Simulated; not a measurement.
# The antisite C_Si (site 2) in SiC (P6_3mc) at charge 0, part 2 of 2

Aim: the structure, spin and electronic states of C_Si (site 2) in SiC (P6_3mc) with charge 0. The model is a cell of 108 host atoms with 1 Si taken out and 1 C put in.

Plane-wave PAW DFT, r2SCAN; relaxation and single points of a defect supercell.

So far. Step 2 (Relaxing the atoms, r2SCAN): Among the atoms that came to bonding distance: C45–C51 1.70 Å (from 1.88); C57–C51 1.69 Å (from 1.88); C59–C51 1.68 Å (from 1.89).

## Step 3: Single point

Level of this step: plane-wave PAW DFT, r2SCAN; single point of a neutral defect supercell on the structure relaxed with r2SCAN; PAW set soft_1.

Defect states can disperse in a cell of this size, so the energy is taken again at a 2×2×2 shifted mesh, on the relaxed structure. This run also reports how far each state near the gap is spread.

The sampling is now a 2×2×2 shifted mesh.

The input, q0.point/input.yaml:

```yaml
crystal:
  checkpoint: "../q0.relax.run"
  host: checkpoint
basis:
  ecutwfc: 500
  xc_grid: 2
hamiltonian:
  xc: r2scan
  pseudopotentials: { kind: paw, paw: { folder: soft_1 } }
kpoints:
  mp_grid: { grid: [2, 2, 2], shift: [0.5, 0.5, 0.5] }
scf:
  occupations: { method: fermi_dirac, width: 0.01 }
  max_iter: 100
output:
  forces: true
  eigenvalues: true
  charged_corrections:
    epsilon: [7.09, 7.09, 7.35]
    static_epsilon: [10.43, 10.43, 10.95]
    defect_position: [0.555556, 0.444444, 0.666501]
  eigenstates: { localisation: true }
  populations: true
  band_densities: [{ bands: [v1, v1] }, { bands: [c1, c1] }]
  write_density: true
  write_potential: true
  volumetric_format: npy
checkpoint:
  read: "../q0.relax.run"
  write: "../q0.point.run"
  compress: false
  write_wavefunctions: false
  write_every: 100000
```

The run is started by

```
$ dft run input.yaml --threads 8 --pin off --max-ram 15073MiB --backend cpu --events-out ev --progress --plain --runs-dir out
```

Numbers of over 12 decimals in the logs are rounded to 6 here.

Log:

```text
[...]
crystal.checkpoint: the structure is that of <dir>, a `relax` run, at its step 6: its result, under r2scan at a charge of 0 e; 108 atoms read, 0 with a starting moment; crystal.structure_sha256 for this input is
[...]
Crystal: 108 atoms, lattice volume = 1116.095 Å³
Basis set: ecut = 500 eV, 28399 PW (Γ), exchange–correlation on 144×144×240 points (8 copies of the dense FFT grid, shifted against one another)
Bands: 324, of which v1, the nominal top of the filled ones, is band 216 counted from 1 (215 counted from 0)
Symmetry: 1 space group operations
[...]
k-points: 4 of 8 (time reversal used)
[...]
SCF iter   6: F=-47740.531974 eV  HF=-47740.531974 eV  |F-HF|=8.07e-9  |Δ(HF+E_count)|=   2.57e-7  Δρ=2.79e-6  dr2=7.22e-8  dr2_τ=5.00e-9  ethr=2.31e-11  ⟨swp⟩=12.2  Hψ=9936  notcnv=0
SCF 1 converged in 6 iterations: F = -47740.531974 eV  dr2 = 7.22e-8
[...]
SCF converged after 6 iterations
Free energy (F): -47740.531974 eV
[...]
Internal energy: -47740.531974 eV  (E = F + TS)
E sigma→0 (E₀):  -47740.531974 eV
Fermi energy:    10.644674 eV
[...]
--- Forces (eV/Å), atoms counted from 1 ---
  atom   1  Si     0.04607673    -0.01940876     0.03018746
  atom   2  Si    -0.03792133     0.03432464     0.03817542
  [... 34 atoms left out ...]
  atom  37  Si     0.04227624    -0.02015713     0.04171536
  [... 7 atoms left out ...]
  atom  45  C     -0.09429164    -0.03747309    -0.06456333
  [... 3 atoms left out ...]
  atom  49  Si     0.04616327    -0.02587814     0.03910324
  [... 1 atom left out ...]
  atom  51  C      0.03619938    -0.01774192     0.02733124
  [... 5 atoms left out ...]
  atom  57  C     -0.02023481     0.01219785    -0.03108021
  [... 1 atom left out ...]
  atom  59  C     -0.02468175    -0.00826163     0.00561183
  [... 25 atoms left out ...]
  atom  85  Si     0.03128306    -0.02377552     0.03483148
  [... 3 atoms left out ...]
  atom  89  Si     0.03656408    -0.02036841     0.04218134
  [... 3 atoms left out ...]
  atom  93  C     -0.01753390     0.10639129    -0.04144544
  [... 7 atoms left out ...]
  atom 101  Si     0.04226856     0.00999389     0.04097071
  [... 7 atoms left out ...]
  max |Σ_I F_I| component: 4.97e-2 eV/Å
--- Band table (eV) ---
[...]
[... further k-points left out ...]
--- Löwdin populations: 108 sites ---
  site symbol       q [e]
     0     Si      2.9312
     1     Si      2.9361
  [... 34 atoms left out ...]
    36     Si      2.9574
  [... 7 atoms left out ...]
    44      C      4.6947
  [... 3 atoms left out ...]
    48     Si      2.9576
  [... 1 atom left out ...]
    50      C      3.8946
  [... 5 atoms left out ...]
    56      C      4.6944
  [... 1 atom left out ...]
    58      C      4.6960
  [... 25 atoms left out ...]
    84     Si      2.9575
  [... 3 atoms left out ...]
    88     Si      2.9702
  [... 3 atoms left out ...]
    92      C      4.6946
  [... 7 atoms left out ...]
   100     Si      2.9701
  [... 7 atoms left out ...]
  spilling = 0.009994 (of n_electrons = 432.000000)
--- Band densities, each state counted as filled ---
  window                                       electrons  max residual (eV)  cut levels
  bands: [v1, v1]                               2.000000             2.8e-9           0
  bands: [c1, c1]                               2.000000             2.6e-4           0
```

Elapsed: 2 min, on 8 threads of Arm Neoverse V1, shared host; peak memory 8.1 GiB; 15 min of CPU time.

In the SCF lines HF is the Harris–Foulkes energy and dr2 the Hartree energy of the density residual, in eV; the loop may stop once dr2 is under the threshold and the program's other checks hold. Hψ counts applications of the Hamiltonian.

Under r2SCAN at a 2×2×2 shifted mesh the largest force component on this structure is 0.11 eV/Å, so it isn't at rest in these settings.

From eigenstates.tsv, first k-point; energies on the run's zero. The participation number counts the atoms that a state is spread over, of 108; bands count from 0.

| spin | band | energy (eV) | occupation | participation | largest share on | share |
| --- | --- | --- | --- | --- | --- | --- |
| both | 210 | 8.615 | 2.00 | 76.5 | C45 | 0.03 |
| both | 211 | 8.728 | 2.00 | 73.2 | C79 | 0.02 |
| both | 212 | 8.860 | 2.00 | 75.3 | C19 | 0.02 |
| both | 213 | 8.878 | 2.00 | 70.9 | C45 | 0.03 |
| both | 214 | 8.964 | 2.00 | 81.9 | C93 | 0.02 |
| both | 215 | 9.096 | 2.00 | 80.6 | C93 | 0.02 |
| both | 216 | 12.147 | 0.00 | 100.3 | Si87 | 0.02 |
| both | 217 | 12.191 | 0.00 | 92.4 | Si28 | 0.02 |
| both | 218 | 12.442 | 0.00 | 94.5 | Si39 | 0.02 |
| both | 219 | 12.506 | 0.00 | 89.5 | Si87 | 0.02 |
| both | 220 | 12.695 | 0.00 | 104.6 | Si64 | 0.01 |

Under r2SCAN at the first k-point of a 2×2×2 shifted mesh, the highest filled state is spread over 81 of 108 atoms, and the lowest empty one, 3.05 eV above it, is spread over 100 of 108 atoms.

Valence electrons by atom (Löwdin), nearest atoms first, with the excess over far atoms of the same element, which can also hold differences between inequivalent host sites (the log counts sites from 0):

```
atom  distance from the centre (Å)  electrons  excess
 C51                          0.01      3.895  -1.080
 C59                          1.69      4.696  -0.279
 C93                          1.69      4.695  -0.280
 C57                          1.69      4.694  -0.280
 C45                          1.69      4.695  -0.280
Si49                          3.02      2.958   0.012
Si85                          3.03      2.957   0.012
Si37                          3.03      2.957   0.012
```

Smooth density of the highest filled band in the ac plane at fractional y = 0.444, through the centre, with atoms of Si and C within 0.45 Å of it.

Values in units of 1e-2 Å⁻³, 13 rows by 16 columns, each cell a mean:
```
0.1 0.1 0.0 0.0 0.0 0.1 0.1 0.0 0.0 0.0 0.0 0.1 0.1 0.0 0.0 0.0
0.2 0.4 0.1 0.0 0.0 0.2 0.5 0.2 0.0 0.0 0.1 0.4 0.3 0.1 0.0 0.0
0.1 0.1 0.0 0.0 0.0 0.1 0.1 0.1 0.0 0.0 0.0 0.1 0.1 0.0 0.0 0.0
0.3 0.2 0.1 0.0 0.1 0.4 0.5 0.2 0.1 0.1 0.3 0.4 0.2 0.1 0.0 0.1
0.2 0.2 0.1 0.1 0.1 0.3 0.3 0.2 0.4 0.5 0.2 0.3 0.3 0.1 0.2 0.1
0.1 0.1 0.5 1.1 0.5 0.1 0.1 0.4 1.3 1.0 0.3 0.1 0.2 0.9 1.1 0.3
0.1 0.1 0.2 0.5 0.6 0.2 0.0 0.1 0.1 0.4 0.3 0.1 0.1 0.2 0.7 0.6
0.1 0.2 0.1 0.0 0.0 0.1 0.2 0.1 0.0 0.0 0.1 0.2 0.2 0.0 0.0 0.0
0.2 0.3 0.2 0.0 0.1 0.1 0.3 0.2 0.1 0.1 0.1 0.2 0.3 0.1 0.0 0.1
0.0 0.0 0.1 0.4 0.4 0.1 0.0 0.0 0.3 0.6 0.2 0.0 0.0 0.1 0.6 0.3
0.1 0.1 0.4 0.7 0.4 0.1 0.0 0.2 0.7 0.6 0.2 0.0 0.1 0.6 0.7 0.3
0.1 0.1 0.0 0.0 0.0 0.1 0.1 0.0 0.0 0.0 0.0 0.1 0.1 0.0 0.0 0.0
0.3 0.3 0.0 0.0 0.0 0.3 0.4 0.1 0.0 0.0 0.1 0.4 0.2 0.0 0.0 0.1
```
Columns run along a (9.2 Å), rows up along c (15.1 Å). Atoms in or near the plane, at fractional coordinates: Si at (0.22, 0.33), Si at (0.23, 0.67), C at (0.22, 0.21), C at (0.22, 0.54), Si at (0.56, 0.33), C at (0.56, 0.67), C at (0.56, 0.21), C at (0.56, 0.55), Si at (0.89, 0.33), Si at (0.88, 0.67), C at (0.89, 0.21), C at (0.89, 0.54).

Smooth density of the lowest empty band in the ac plane at fractional y = 0.444, through the centre, with atoms of Si and C within 0.45 Å of it.

Ten steps, logarithmic in the rise over the least value, from '0' (0.08 × 1e-3 Å⁻³) to '9' (8.84 × 1e-3 Å⁻³), each cell a mean:
```
75566666655788888755788888
64234555666666666655666676
33211112344433222344432222
44433344444555555554455655
64345666655677776544678887
63356776532467776533689998
42456777655457886455579997
77776556665458998666545667
88887445554467898655554468
67765345443456555544444456
34456666532479875333357776
33567766677667764567678886
45544314678875445677754333
54323445566666666556666665
42245555443356765323456765
43455444555565444445665444
55555446777776446667776345
55566645677766655566766665
33467777665578875445578897
77766678765467777777546887
99975246777754357898742457
78864013556541035777630146
44543334554334444556533444
65677666655777777645677777
```
Columns run along a (9.2 Å), rows up along c (15.1 Å). Atoms in or near the plane, at fractional coordinates: Si at (0.22, 0.33), Si at (0.23, 0.67), C at (0.22, 0.21), C at (0.22, 0.54), Si at (0.56, 0.33), C at (0.56, 0.67), C at (0.56, 0.21), C at (0.56, 0.55), Si at (0.89, 0.33), Si at (0.88, 0.67), C at (0.89, 0.21), C at (0.89, 0.54).

Electrostatic potential energy in the ac plane at fractional y = 0.444, through the centre, with atoms of Si and C within 0.45 Å of it. With pseudopotentials it is smooth inside the atoms' cores, unlike the true potential.

Ten even steps from '_' (-32 eV) to '@' (13 eV), each cell a mean:
```
%%##%%%%@@@@@@@@%%%%##%%@@@@@@@@@@%%####%%@@@@@@@@@@
@@@@@@@@@@@@@@@@@@@@@@@@@@@@@@@@@@@@@@@@@@@@@@@@@@@@
@@%%%%@@@@@@@@@@@@%%%%@@@@@@@@@@@@@@%%%%@@@@@@@@@@@@
######%%@@@@@@@@%%##**##%%@@@@@@@@%%####%%@@@@@@@@@@
%%####%%@@@@@@@@%%######%%@@@@@@@@%%####%%@@@@@@@@@@
@@@@@@@@@@@@@@@@@@@@@@@@@@@@@@@@@@@@@@@@@@@@@@@@@@@@
@@@@@@@@##++++##%%@@%%@@@@%%##%%@@@@%%@@@@##++++**%%
%%@@@@##::--==::**%%%%%%##::____++%%%%%%##----==::++
@@@@@@##--::--::**@@@@@@%%==..::##@@@@@@%%==::--::**
@@@@@@@@%%****##@@@@@@@@@@**==++%%@@@@@@@@%%**++##%%
@@@@@@%%==____==%%@@%%@@##..____++%%@@%%@@**..__::##
######%%**::::++%%##**##%%**==++%%%%**##%%##--..--##
%%####%%@@@@@@@@%%%%##%%@@@@@@@@@@%%####%%@@@@@@@@@@
@@@@@@@@@@@@@@@@@@@@@@@@@@@@@@@@@@@@@@@@@@@@@@@@@@@@
@@@@@@%%##++++##%%@@@@@@%%**++++##@@@@@@@@##++++**%%
%%@@%%**::====::**%%@@%%++::++----##@@@@%%----++::==
%%@@@@##--::----##@@@@%%**::--::==%%@@@@%%==::--::++
@@@@@@@@%%****%%@@@@@@@@@@##****%%@@@@@@@@%%##**##@@
@@@@@@%%==____==%%@@@@@@##::____**@@@@@@@@**..__::##
%%####%%**::::++%%######%%==::::##%%####%%##--::==%%
%%####%%@@@@@@@@%%%%##%%@@@@@@@@@@%%####%%@@@@@@@@@@
@@@@@@@@@@@@@@@@@@@@@@@@@@@@@@@@@@@@@@@@@@@@@@@@@@@@
@@%%%%@@@@@@@@@@@@%%%%@@@@@@@@@@@@@@%%%%@@@@@@@@@@@@
######%%@@@@@@@@%%######%%@@@@@@@@%%####%%@@@@@@@@@@
```
Columns run along a (9.2 Å; values clipped at the 3rd and 97th percentile), rows up along c (15.1 Å). Atoms in or near the plane, at fractional coordinates: Si at (0.22, 0.33), Si at (0.23, 0.67), C at (0.22, 0.21), C at (0.22, 0.54), Si at (0.56, 0.33), C at (0.56, 0.67), C at (0.56, 0.21), C at (0.56, 0.55), Si at (0.89, 0.33), Si at (0.88, 0.67), C at (0.89, 0.21), C at (0.89, 0.54).

## Step 4: Results

| Property | Result |
| --- | --- |
| charge | 0 |
| total moment | none, the run has no spin polarisation |
| energy gained in the first finished relaxation of this state as set up | 4.28 eV, from the randomly displaced start |
| largest displacement from the ideal sites | 0.20 Å |
| neighbours of C51 | C 1.68, C 1.69, C 1.70, C 1.70, Si 3.02, Si 3.03, Si 3.03, Si 3.03, Si 3.03, Si 3.04, Si 3.04, Si 3.04, Si 3.04, Si 3.04 Å |
| move of C51 off its site | 0.01 Å |
| highest filled state at the first k-point | spread over 81 of 108 atoms |
| lowest empty state at the first k-point | 3.05 eV above it, spread over 100 of 108 atoms |

In words: At charge 0 the cell relaxes by 4.28 eV from its start (a figure that depends in part on that start) in its first finished relaxation; after the last one (r2SCAN) atoms stand up to 0.20 Å from the ideal sites; at the first k-point the highest filled state is spread over 81 of 108 atoms and the lowest empty one lies 3.05 eV above it. place-levels (r2SCAN) holds charge 0 at 0 μB, and puts (+1/0) at 0.00 eV (with band filling) and (0/−1) at 2.41 eV (with band filling) above the valence top, with a gap of 2.37 eV. The energy fell by 4.277 eV from the randomly displaced start; against the sites as typed, C59 ends farthest off, by 0.20 Å, once the mean shift is taken out. Keep in mind: r2SCAN makes the gap too small and tends to spread out bound carriers; force components of up to 0.11 eV/Å remain in a run at the final settings.

[Logs are printed without paths, hosts, clocks, repeated set-up lines and the standing remarks that a program may print on its own settings, such as how far it seeks lower states.]

[Hosts, paths, dates, database ids (printed as entryN), source tags and the programs' standing remarks are cut or masked in the printed files.]

[A defect's name tells the site on which it was built; relaxed atoms can leave that site.]

[For some hosts the program warned that the k-mesh of the response run may be too coarse for force constants and the static dielectric constant; such warnings are not shown here.]
